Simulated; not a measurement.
## Charge state −1 of Li_i (6-fold void) in LiLaO2 (P2_1/c)

Aim: the structure, spin and electronic states of Li_i (6-fold void) in LiLaO2 (P2_1/c) with charge −1. The model is a cell of 64 host atoms with 1 Li put in.

Program: an electronic-structure code. Level of theory: plane-wave PAW DFT, PBEsol; relaxation and single points of a defect supercell at fixed charge in a uniform background. Results are calculated unless marked as measured.

### 1. The structure

The cell holds 65 atoms: 17 Li, 16 La and 32 O. Its edges and angles: a = 10.981 Å, b = 9.563 Å, c = 10.981 Å, α = 111.2°, β = 111.8°, γ = 111.1°. It derives from LiLaO2 (space group P2_1/c). Nearest the centre at fractional (0.441, 0.634, 0.553): Li65 at 0.00 Å, La17 at 2.03 Å, O61 at 2.05 Å, La30 at 2.05 Å, O52 at 2.07 Å, Li12 at 2.08 Å, O46 at 2.11 Å, Li1 at 2.44 Å. The cell carries charge −1.

Screening for the image-charge correction: ε∞ = (4.50, 4.58, 4.51), ε0 = principal values (19.87, 20.07, 24.42), from a response run on this crystal (DFPT, PBEsol) at that run's own cell.

The cell's shortest repeat is 9.6 Å.

### 2. Relaxation, PBEsol

Each atom starts 0.05 Å or so off its site in a random direction. Forces are taken at one point at (¼, ¼, ¼). The cell holds 1 electron more than the neutral one, with a uniform background that keeps it neutral on the whole.

The input, qm1.relax/input.yaml:

```yaml
crystal:
  lattice:
    - [-7.10172383, 6.15869257, 5.67639954]
    - [4.55785073, -6.15869257, 5.72242795]
    - [7.10172383, 6.15869257, -5.67639954]
  atoms:
    - { symbol: Li, position: [0.33570452, 0.3238903, 0.34722589] }
    - { symbol: Li, position: [0.33570452, 0.8238903, 0.84722589] }
    - { symbol: Li, position: [0.83570452, 0.3238903, 0.84722589] }
    - { symbol: Li, position: [0.83570452, 0.8238903, 0.34722589] }
    - { symbol: Li, position: [0.02333559, 0.4261097, 0.26181421] }
    - { symbol: Li, position: [0.02333559, 0.9261097, 0.76181421] }
    - { symbol: Li, position: [0.52333559, 0.4261097, 0.76181421] }
    - { symbol: Li, position: [0.52333559, 0.9261097, 0.26181421] }
    - { symbol: Li, position: [0.16429548, 0.1761097, 0.65277411] }
    - { symbol: Li, position: [0.16429548, 0.6761097, 0.15277411] }
    - { symbol: Li, position: [0.66429548, 0.1761097, 0.15277411] }
    - { symbol: Li, position: [0.66429548, 0.6761097, 0.65277411] }
    - { symbol: Li, position: [0.47666441, 0.0738903, 0.73818579] }
    - { symbol: Li, position: [0.47666441, 0.5738903, 0.23818579] }
    - { symbol: Li, position: [0.97666441, 0.0738903, 0.23818579] }
    - { symbol: Li, position: [0.97666441, 0.5738903, 0.73818579] }
    - { symbol: La, position: [0.31346854, 0.49787746, 0.61403179] }
    - { symbol: La, position: [0.31346854, 0.99787746, 0.11403179] }
    - { symbol: La, position: [0.81346854, 0.49787746, 0.11403179] }
    - { symbol: La, position: [0.81346854, 0.99787746, 0.61403179] }
    - { symbol: La, position: [0.11615433, 0.25212254, 0.06559107] }
    - { symbol: La, position: [0.11615433, 0.75212254, 0.56559107] }
    - { symbol: La, position: [0.61615433, 0.25212254, 0.56559107] }
    - { symbol: La, position: [0.61615433, 0.75212254, 0.06559107] }
    - { symbol: La, position: [0.18653146, 0.00212254, 0.38596821] }
    - { symbol: La, position: [0.18653146, 0.50212254, 0.88596821] }
    - { symbol: La, position: [0.68653146, 0.00212254, 0.88596821] }
    - { symbol: La, position: [0.68653146, 0.50212254, 0.38596821] }
    - { symbol: La, position: [0.38384567, 0.24787746, 0.93440893] }
    - { symbol: La, position: [0.38384567, 0.74787746, 0.43440893] }
    - { symbol: La, position: [0.88384567, 0.24787746, 0.43440893] }
    - { symbol: La, position: [0.88384567, 0.74787746, 0.93440893] }
    - { symbol: O, position: [0.12729314, 0.05250471, 0.16469353] }
    - { symbol: O, position: [0.12729314, 0.55250471, 0.66469353] }
    - { symbol: O, position: [0.62729314, 0.05250471, 0.66469353] }
    - { symbol: O, position: [0.62729314, 0.55250471, 0.16469353] }
    - { symbol: O, position: [0.11218881, 0.19749529, 0.82478842] }
    - { symbol: O, position: [0.11218881, 0.69749529, 0.32478842] }
    - { symbol: O, position: [0.61218881, 0.19749529, 0.32478842] }
    - { symbol: O, position: [0.61218881, 0.69749529, 0.82478842] }
    - { symbol: O, position: [0.37270686, 0.44749529, 0.83530647] }
    - { symbol: O, position: [0.37270686, 0.94749529, 0.33530647] }
    - { symbol: O, position: [0.87270686, 0.44749529, 0.33530647] }
    - { symbol: O, position: [0.87270686, 0.94749529, 0.83530647] }
    - { symbol: O, position: [0.38781119, 0.30250471, 0.17521158] }
    - { symbol: O, position: [0.38781119, 0.80250471, 0.67521158] }
    - { symbol: O, position: [0.88781119, 0.30250471, 0.67521158] }
    - { symbol: O, position: [0.88781119, 0.80250471, 0.17521158] }
    - { symbol: O, position: [0.08328271, 0.18499896, 0.47130777] }
    - { symbol: O, position: [0.08328271, 0.68499896, 0.97130777] }
    - { symbol: O, position: [0.58328271, 0.18499896, 0.97130777] }
    - { symbol: O, position: [0.58328271, 0.68499896, 0.47130777] }
    - { symbol: O, position: [0.28630881, 0.06500104, 0.64828375] }
    - { symbol: O, position: [0.28630881, 0.56500104, 0.14828375] }
    - { symbol: O, position: [0.78630881, 0.06500104, 0.14828375] }
    - { symbol: O, position: [0.78630881, 0.56500104, 0.64828375] }
    - { symbol: O, position: [0.41671729, 0.31500104, 0.52869223] }
    - { symbol: O, position: [0.41671729, 0.81500104, 0.02869223] }
    - { symbol: O, position: [0.91671729, 0.31500104, 0.02869223] }
    - { symbol: O, position: [0.91671729, 0.81500104, 0.52869223] }
    - { symbol: O, position: [0.21369119, 0.43499896, 0.35171625] }
    - { symbol: O, position: [0.21369119, 0.93499896, 0.85171625] }
    - { symbol: O, position: [0.71369119, 0.43499896, 0.85171625] }
    - { symbol: O, position: [0.71369119, 0.93499896, 0.35171625] }
  supercell: [1, 1, 1]
  defects:
    - { interstitial: { symbol: Li, position: [0.441262, 0.633824, 0.55312] } }
total_charge: -1
basis:
  ecutwfc: 420
  xc_grid: 2
hamiltonian:
  xc: pbesol
kpoints:
  mp_grid: { grid: [1, 1, 1], shift: [0.25, 0.25, 0.25] }
scf:
  occupations: { method: fixed }
  max_iter: 100
output:
  forces: true
  charged_corrections:
    epsilon: [4.5, 4.58, 4.51]
    static_epsilon: [[20.94, 0.0, 1.74], [0.0, 19.87, 0.0], [1.74, 0.0, 23.55]]
relax:
  f_tol: 0.02
  max_steps: 80
  random_displacement: { amplitude: 0.05, seed: 1796 }
checkpoint:
  write: "../qm1.relax.run"
  compress: false
  write_wavefunctions: true
  write_every: 100000
```

Started as:

```sh
> dft run input.yaml --threads 4 --pin off --max-ram 7536MiB --backend cpu --events-out ev --progress --plain --runs-dir out
```

Numbers of over 12 decimals in the logs are rounded to 6 here.

Output:

```text
[... repeated set-up lines and file paths are left out, and long positions are rounded to six places ...]
Engine: dft, aarch64-unknown-linux-gnu
Pseudopotentials: kind: paw
Pseudopotential: Li, paw, valence charge 3, recommended cutoff 420 eV (normal), Li.paw
Pseudopotential: La, paw, valence charge 11, recommended cutoff 420 eV (normal), La.paw
Pseudopotential: O, paw, valence charge 6, recommended cutoff 420 eV (normal), O.paw
Functional definition: PBEsol
  exchange = pbesol_x
  correlation = pbesol_c
Crystal: 65 atoms, lattice volume = 819.245 Å³
Basis set: ecut = 420 eV, 16015 PW (Γ), exchange–correlation on 150×128×150 points (8 copies of the dense FFT grid, shifted against one another)
Bands: 275, of which v1, the nominal top of the filled ones, is band 210 counted from 1 (209 counted from 0)
Symmetry: 1 space group operations
k-points: 1
Non-local potential: Li, projectors of the file, l = 0: 3, l = 1: 2, l = 2: 1
Non-local potential: La, projectors of the file, l = 0: 3, l = 1: 2, l = 2: 2, l = 3: 3
Non-local potential: O, projectors of the file, l = 0: 2, l = 1: 2, l = 2: 1
PAW form: soft (Blöchl's): semilocal exchange-correlation on the pseudo side does not see the compensation charge
PAW frozen core: La, regenerated for the run's functional, and the local potential with it (the file was generated under x = pbe(κ = 0.804, μ = 0.219515), c = pbe(β = 0.066725))
PAW frozen core: O, regenerated for the run's functional, and the local potential with it (the file was generated under x = pbe(κ = 0.804, μ = 0.219515), c = pbe(β = 0.066725))
PAW one-centre angular grid: Li, 110 points (default); XC on 64 Gauss nodes
PAW one-centre angular grid: La, 590 points (default); XC on 64 Gauss nodes
PAW one-centre angular grid: O, 110 points (default); XC on 64 Gauss nodes
Initial density: superposition of atomic densities (neutral atoms scaled as one to the charged cell's electrons: chi_scale 0, normalization atom), corrected by the library's trained network
Initial wavefunctions: pseudopotential atomic-orbital guess
Functional: x = pbesol(κ = 0.804, μ = 0.123457), c = pbesol(β = 0.046)
SCF iter   1: F=—  HF=-120062.679611 eV  |F-HF|=—  |Δ(HF+E_count)|=         —  Δρ=2.49e-2  dr2=7.16e0  ethr=1.77e-3  ⟨swp⟩=6.0  Hψ=835  notcnv=0  defer=63
preconditioner: auto → Resta (q_TF=auto, 2.441 Å⁻¹)  ε∞=5.1  [insulator: Δε(μ)=0.065 eV  Ē_g=12.073 eV  n_scr=206 (ndim 8)  ℏωp=24.4 eV  f_vac=0.000  ε∞_Penn≈5.1]
SCF iter   2: F=—  HF=-120061.774630 eV  |F-HF|=—  |Δ(HF+E_count)|=   9.05e-1  Δρ=1.18e-2  dr2=2.50e0  ethr=1.70e-3  ⟨swp⟩=3.0  Hψ=396  notcnv=0  defer=58
SCF iter   3: F=—  HF=-120061.534266 eV  |F-HF|=—  |Δ(HF+E_count)|=   2.40e-1  Δρ=5.50e-3  dr2=9.05e-1  ethr=5.96e-4  ⟨swp⟩=4.0  Hψ=373  notcnv=0  defer=62
SCF iter   4: F=—  HF=-120061.490279 eV  |F-HF|=—  |Δ(HF+E_count)|=   4.40e-2  Δρ=4.48e-3  dr2=5.92e-1  ethr=2.15e-4  ⟨swp⟩=3.0  Hψ=288  notcnv=0  defer=63
SCF iter   5: F=—  HF=-120061.481367 eV  |F-HF|=—  |Δ(HF+E_count)|=   8.91e-3  Δρ=3.32e-3  dr2=3.48e-1  ethr=1.41e-4  ⟨swp⟩=3.0  Hψ=227  notcnv=0  defer=63
SCF iter   6: F=—  HF=-120061.474867 eV  |F-HF|=—  |Δ(HF+E_count)|=   6.50e-3  Δρ=3.01e-3  dr2=3.24e-1  ethr=8.28e-5  ⟨swp⟩=2.0  Hψ=221  notcnv=0  defer=63
SCF iter   7: F=—  HF=-120061.468457 eV  |F-HF|=—  |Δ(HF+E_count)|=   6.41e-3  Δρ=1.99e-3  dr2=1.26e-1  ethr=7.70e-5  ⟨swp⟩=2.0  Hψ=221  notcnv=0  defer=63
SCF iter   8: F=—  HF=-120061.466437 eV  |F-HF|=—  |Δ(HF+E_count)|=   2.02e-3  Δρ=1.75e-3  dr2=1.34e-1  ethr=3.00e-5  ⟨swp⟩=3.0  Hψ=222  notcnv=0  defer=63
SCF iter   9: F=—  HF=-120061.465316 eV  |F-HF|=—  |Δ(HF+E_count)|=   1.12e-3  Δρ=7.67e-4  dr2=2.22e-2  ethr=3.00e-5  ⟨swp⟩=2.0  Hψ=220  notcnv=0  defer=63
SCF iter  10: F=—  HF=-120061.465133 eV  |F-HF|=—  |Δ(HF+E_count)|=   1.84e-4  Δρ=6.23e-4  dr2=1.50e-2  ethr=5.29e-6  ⟨swp⟩=1.0  Hψ=218  notcnv=0  defer=62
SCF iter  11: F=—  HF=-120061.464971 eV  |F-HF|=—  |Δ(HF+E_count)|=   1.61e-4  Δρ=3.12e-4  dr2=3.71e-3  ethr=3.58e-6  ⟨swp⟩=1.0  Hψ=218  notcnv=0  defer=57
SCF iter  12: F=—  HF=-120061.464887 eV  |F-HF|=—  |Δ(HF+E_count)|=   8.45e-5  Δρ=4.96e-5  dr2=7.08e-5  ethr=8.82e-7  ⟨swp⟩=2.0  Hψ=287  notcnv=0  defer=57
SCF iter  13: F=—  HF=-120061.464888 eV  |F-HF|=—  |Δ(HF+E_count)|=   9.00e-7  Δρ=2.51e-5  dr2=1.79e-5  ethr=1.69e-8  ⟨swp⟩=3.0  Hψ=220  notcnv=0  defer=57
SCF iter  14: F=—  HF=-120061.464888 eV  |F-HF|=—  |Δ(HF+E_count)|=   6.15e-7  Δρ=2.97e-5  dr2=2.64e-5  ethr=2.38e-9  ⟨swp⟩=5.0  Hψ=701  notcnv=0
SCF iter  15: F=-120061.464887 eV  HF=-120061.464888 eV  |F-HF|=1.10e-6  |Δ(HF+E_count)|=   7.64e-7  Δρ=7.64e-6  dr2=1.40e-6  ethr=2.38e-9  ⟨swp⟩=3.0  Hψ=692  notcnv=0
SCF 1 converged in 15 iterations: F = -120061.464887 eV  dr2 = 1.40e-6
  greatest PAW one-centre occupation: 1.001 electrons in one spin orbital (limit 2), on the Li atom at site 64 (counted from 0), in its partial waves of l = 0
relax step   1: F+E_penalty+E_count = -120061.46488659 eV  Δ(F+E_penalty+E_count) = +0.000e0 eV  max|allowed force component| = 4.658e0 eV/Å  Δτ_max = 0.0000 Å  (15 SCF iters, dr2 threshold 1.00e-5 eV, accepted)
[... the SCF cycles and remarks between the steps are left out from here to the last step ...]
relax step   2: F+E_penalty+E_count = -120063.33338823 eV  Δ(F+E_penalty+E_count) = -1.869e0 eV  max|allowed force component| = 1.526e0 eV/Å  Δτ_max = 0.1928 Å  (10 SCF iters, dr2 threshold 1.00e-4 eV, accepted)
relax step   3: F+E_penalty+E_count = -120064.13205556 eV  Δ(F+E_penalty+E_count) = -7.987e-1 eV  max|allowed force component| = 6.843e-1 eV/Å  Δτ_max = 0.2000 Å  (7 SCF iters, dr2 threshold 1.00e-4 eV, accepted)
relax step   4: F+E_penalty+E_count = -120064.46196883 eV  Δ(F+E_penalty+E_count) = -3.299e-1 eV  max|allowed force component| = 3.804e-1 eV/Å  Δτ_max = 0.2000 Å  (7 SCF iters, dr2 threshold 5.02e-5 eV, accepted)
relax step   5: F+E_penalty+E_count = -120064.63708775 eV  Δ(F+E_penalty+E_count) = -1.751e-1 eV  max|allowed force component| = 4.269e-1 eV/Å  Δτ_max = 0.1951 Å  (7 SCF iters, dr2 threshold 2.91e-5 eV, accepted)
relax step   6: F+E_penalty+E_count = -120064.80685055 eV  Δ(F+E_penalty+E_count) = -1.698e-1 eV  max|allowed force component| = 4.973e-1 eV/Å  Δτ_max = 0.2000 Å  (6 SCF iters, dr2 threshold 5.63e-5 eV, accepted)
relax step   7: F+E_penalty+E_count = -120064.98170731 eV  Δ(F+E_penalty+E_count) = -1.749e-1 eV  max|allowed force component| = 3.692e-1 eV/Å  Δτ_max = 0.1953 Å  (6 SCF iters, dr2 threshold 1.00e-4 eV, accepted)
[...]
relax step  19: F+E_penalty+E_count = -120065.75970141 eV  Δ(F+E_penalty+E_count) = -7.634e-3 eV  max|allowed force component| = 4.860e-2 eV/Å  Δτ_max = 0.0150 Å  (7 SCF iters, dr2 threshold 2.03e-6 eV, accepted)
relax step  20: F+E_penalty+E_count = -120065.76459529 eV  Δ(F+E_penalty+E_count) = -4.894e-3 eV  max|allowed force component| = 5.328e-2 eV/Å  Δτ_max = 0.0255 Å  (8 SCF iters, dr2 threshold 8.57e-7 eV, accepted)
relax step  21: F+E_penalty+E_count = -120065.76871908 eV  Δ(F+E_penalty+E_count) = -4.124e-3 eV  max|allowed force component| = 5.462e-2 eV/Å  Δτ_max = 0.0160 Å  (8 SCF iters, dr2 threshold 1.03e-6 eV, accepted)
relax step  22: F+E_penalty+E_count = -120065.77500843 eV  Δ(F+E_penalty+E_count) = -6.289e-3 eV  max|allowed force component| = 4.802e-2 eV/Å  Δτ_max = 0.0328 Å  (8 SCF iters, dr2 threshold 2.98e-6 eV, accepted)
relax step  23: F+E_penalty+E_count = -120065.78108255 eV  Δ(F+E_penalty+E_count) = -6.074e-3 eV  max|allowed force component| = 7.518e-2 eV/Å  Δτ_max = 0.0445 Å  (8 SCF iters, dr2 threshold 1.78e-6 eV, accepted)
relax step  24: F+E_penalty+E_count = -120065.78831328 eV  Δ(F+E_penalty+E_count) = -7.231e-3 eV  max|allowed force component| = 5.286e-2 eV/Å  Δτ_max = 0.0244 Å  (6 SCF iters, dr2 threshold 4.37e-6 eV, accepted)
relax step  25: F+E_penalty+E_count = -120065.79369601 eV  Δ(F+E_penalty+E_count) = -5.383e-3 eV  max|allowed force component| = 5.801e-2 eV/Å  Δτ_max = 0.0346 Å  (7 SCF iters, dr2 threshold 1.38e-6 eV, accepted)
relax step  26: F+E_penalty+E_count = -120065.79679487 eV  Δ(F+E_penalty+E_count) = -3.099e-3 eV  max|allowed force component| = 4.920e-2 eV/Å  Δτ_max = 0.0197 Å  (7 SCF iters, dr2 threshold 1.66e-6 eV, accepted)
relax step  27: F+E_penalty+E_count = -120065.79947280 eV  Δ(F+E_penalty+E_count) = -2.678e-3 eV  max|allowed force component| = 4.667e-2 eV/Å  Δτ_max = 0.0295 Å  (7 SCF iters, dr2 threshold 1.74e-6 eV, accepted)
relax step  28: F+E_penalty+E_count = -120065.80169710 eV  Δ(F+E_penalty+E_count) = -2.224e-3 eV  max|allowed force component| = 2.989e-2 eV/Å  Δτ_max = 0.0188 Å  (6 SCF iters, dr2 threshold 1.57e-6 eV, accepted)
SCF iter   1: F=—  HF=-120065.804103 eV  |F-HF|=—  |Δ(HF+E_count)|=         —  Δρ=7.04e-4  dr2=9.17e-3  ethr=8.08e-5  ⟨swp⟩=5.0  Hψ=347  notcnv=0  defer=62
SCF iter   2: F=—  HF=-120065.802981 eV  |F-HF|=—  |Δ(HF+E_count)|=   1.12e-3  Δρ=3.46e-4  dr2=9.97e-4  ethr=2.18e-6  ⟨swp⟩=3.0  Hψ=341  notcnv=0  defer=63
SCF iter   3: F=—  HF=-120065.802859 eV  |F-HF|=—  |Δ(HF+E_count)|=   1.22e-4  Δρ=1.62e-4  dr2=3.21e-4  ethr=2.37e-7  ⟨swp⟩=2.0  Hψ=314  notcnv=0  defer=59
SCF iter   4: F=—  HF=-120065.802802 eV  |F-HF|=—  |Δ(HF+E_count)|=   5.68e-5  Δρ=6.71e-5  dr2=4.95e-5  ethr=7.65e-8  ⟨swp⟩=2.0  Hψ=426  notcnv=0  defer=58
SCF iter   5: F=—  HF=-120065.802902 eV  |F-HF|=—  |Δ(HF+E_count)|=   9.95e-5  Δρ=2.17e-5  dr2=4.73e-6  ethr=1.18e-8  ⟨swp⟩=2.0  Hψ=426  notcnv=0  defer=58
SCF iter   6: F=—  HF=-120065.802902 eV  |F-HF|=—  |Δ(HF+E_count)|=   7.82e-7  Δρ=1.74e-5  dr2=2.57e-6  ethr=1.13e-9  ⟨swp⟩=2.0  Hψ=426  notcnv=0  defer=58
SCF iter   7: F=—  HF=-120065.802902 eV  |F-HF|=—  |Δ(HF+E_count)|=   3.00e-7  Δρ=4.23e-6  dr2=1.38e-7  ethr=6.13e-10  ⟨swp⟩=2.0  Hψ=392  notcnv=0  defer=58
SCF iter   8: F=-120065.802902 eV  HF=-120065.802902 eV  |F-HF|=3.47e-8  |Δ(HF+E_count)|=   7.60e-8  Δρ=1.98e-6  dr2=4.86e-8  ethr=2.38e-11  ⟨swp⟩=5.0  Hψ=753  notcnv=0
SCF 29 converged in 8 iterations: F = -120065.802902 eV  dr2 = 4.86e-8
relax step  29: F+E_penalty+E_count = -120065.80290212 eV  Δ(F+E_penalty+E_count) = -1.205e-3 eV  max|allowed force component| = 1.862e-2 eV/Å  Δτ_max = 0.0255 Å  (8 SCF iters, accepted)
NSCF: frozen V_eff on 1 k-points
the band table was solved once a step of the walk had ended and its energy, with any forces and stress, was formed, with the checks that follow a solve (1561 applications of the Hamiltonian). They found nothing against the state; [...]
SCF converged after 8 iterations
Free energy (F): -120065.802902 eV
Harris-Foulkes:  -120065.802902 eV  (|F-HF|=3.47e-8)
Internal energy: -120065.802902 eV  (E = F + TS)
E sigma→0 (E₀):  -120065.802902 eV
Fermi energy:    12.400468 eV
--- Per-component energies (eV) ---
  E_band       = -1288.293503
  E_kinetic    = 9123.890241
  E_local      = -16137.973765  (includes V_loc(G=0)·N_el)
  E_nonlocal   = 2557.683395
  E_hartree    = 5610.953559
  E_xc         = -4784.105946
  E_vxc        = -5659.331096  (∫ρ·V_xc dr)
  E_paw        = -90479.153876  (= ΣΔE_a)
  E_vpaw       = -2394.546564  (= ΣTr[D̂ρ^β])
  E_aug_tail   = 0.077655  (compensation charges beyond the density's cutoff)
  E_ewald      = -25961.015530
  E_core_change = 3.841364  (= ΣΔE_core)
  E_smearing   = -0.000000  (= −TS)
  E_closure    = 0.000000  (closes the sum)
  E_deformation_potential = -20.822487  (in the stress; not in F)
  Σ components = -120065.802902   (vs F -120065.802902, Δ=0.00e0)
--- Forces (eV/Å), atoms counted from 1 ---
  atom   1  Li     0.00259629     0.00523283     0.00121509
  atom   2  Li    -0.00228365     0.00109320     0.00537994
  [... 9 atoms left out ...]
  atom  12  Li     0.00792278    -0.01096210    -0.01788432
  [... 4 atoms left out ...]
  atom  17  La    -0.00604294    -0.00673092    -0.01374935
  [... 12 atoms left out ...]
  atom  30  La     0.00632102     0.00149828    -0.00185678
  [... 9 atoms left out ...]
  atom  40  O     -0.00048155    -0.00394315    -0.00434347
  [... 5 atoms left out ...]
  atom  46  O     -0.00572654    -0.00083489    -0.00439260
  [... 5 atoms left out ...]
  atom  52  O     -0.00295708    -0.00548754    -0.00053321
  [... 4 atoms left out ...]
  atom  57  O     -0.00054046    -0.00056385     0.00099374
  [... 3 atoms left out ...]
  atom  61  O      0.00307463     0.00123619     0.00004008
  [... 3 atoms left out ...]
  atom  65  Li    -0.00560134     0.01016009    -0.00110900
  max |Σ_I F_I| component: 5.41e-5 eV/Å
--- Charged-cell corrections in eV (Makov–Payne, q = -1.000 e, ε = [[20.940, 0.000, 1.740], [0.000, 19.870, 0.000], [1.740, 0.000, 23.550]]) ---
  F (periodic)     = -120065.802902  (uncorrected; the corrections below are reported, never added to it)
  E_corr1          = +0.103348  (monopole, q²α_M/2ε̄L, of the cell on which ε is isotropic)
  F Makov-Payne    = -120065.699554  (F + E_corr1; no measured alignment; for a localised charge, not one spread in a band: unchecked)
  no potential alignment in this run, which stands beside a crystal: run the host's input off dft write-host-input, and read the two finished runs by dft place-levels (neither reads a slab, a wire or a sheet, whose cell leaves a vacuum)
--- Band table (eV) ---
  k-point 0: bands = ["-33.9872", "-33.9710", "-33.9313", "-33.9109", [... 267 left out ...] "14.1674", "14.1742", "14.1844", "14.1942"]
--- Relaxed structure (29 steps of the walk, 28 accepted, 0 SCFs on fresh bases) ---
  F+E_penalty+E_count = -120065.80290212 eV   max|allowed force component| = 1.862e-2 eV/Å
  atoms:
    - { symbol: Li, position: [0.317810, 0.307347, 0.339583] }
    - { symbol: Li, position: [0.332852, 0.829907, 0.843004] }
    [... 9 atoms left out ...]
    - { symbol: Li, position: [0.790730, 0.755797, 0.651825] }
    [... 4 atoms left out ...]
    - { symbol: La, position: [0.303236, 0.498472, 0.613911] }
    [... 12 atoms left out ...]
    - { symbol: La, position: [0.379788, 0.744927, 0.434488] }
    [... 9 atoms left out ...]
    - { symbol: O, position: [0.605003, 0.691373, 0.817802] }
    [... 5 atoms left out ...]
    - { symbol: O, position: [0.382033, 0.803245, 0.674485] }
    [... 5 atoms left out ...]
    - { symbol: O, position: [0.584020, 0.683489, 0.490584] }
    [... 4 atoms left out ...]
    - { symbol: O, position: [0.415331, 0.321427, 0.528672] }
    [... 3 atoms left out ...]
    - { symbol: O, position: [0.209003, 0.431737, 0.349552] }
    [... 3 atoms left out ...]
    - { symbol: Li, position: [0.578100, 0.563827, 0.609418] }
```

It took 4.5 min on 4 threads of Arm Neoverse V2, shared host; peak memory 1.6 GiB.

(Part 1 of 2 ends here.)

[Logs are printed without paths, hosts, clocks, repeated set-up lines and the standing remarks that a program may print on its own settings, such as how far it seeks lower states.]

[Hosts, paths, dates, database ids (printed as entryN), source tags and the programs' standing remarks are cut or masked in the printed files.]

[A defect's name tells the site on which it was built; relaxed atoms can leave that site.]

[For some hosts the program warned that the k-mesh of the response run may be too coarse for force constants and the static dielectric constant; such warnings are not shown here.]
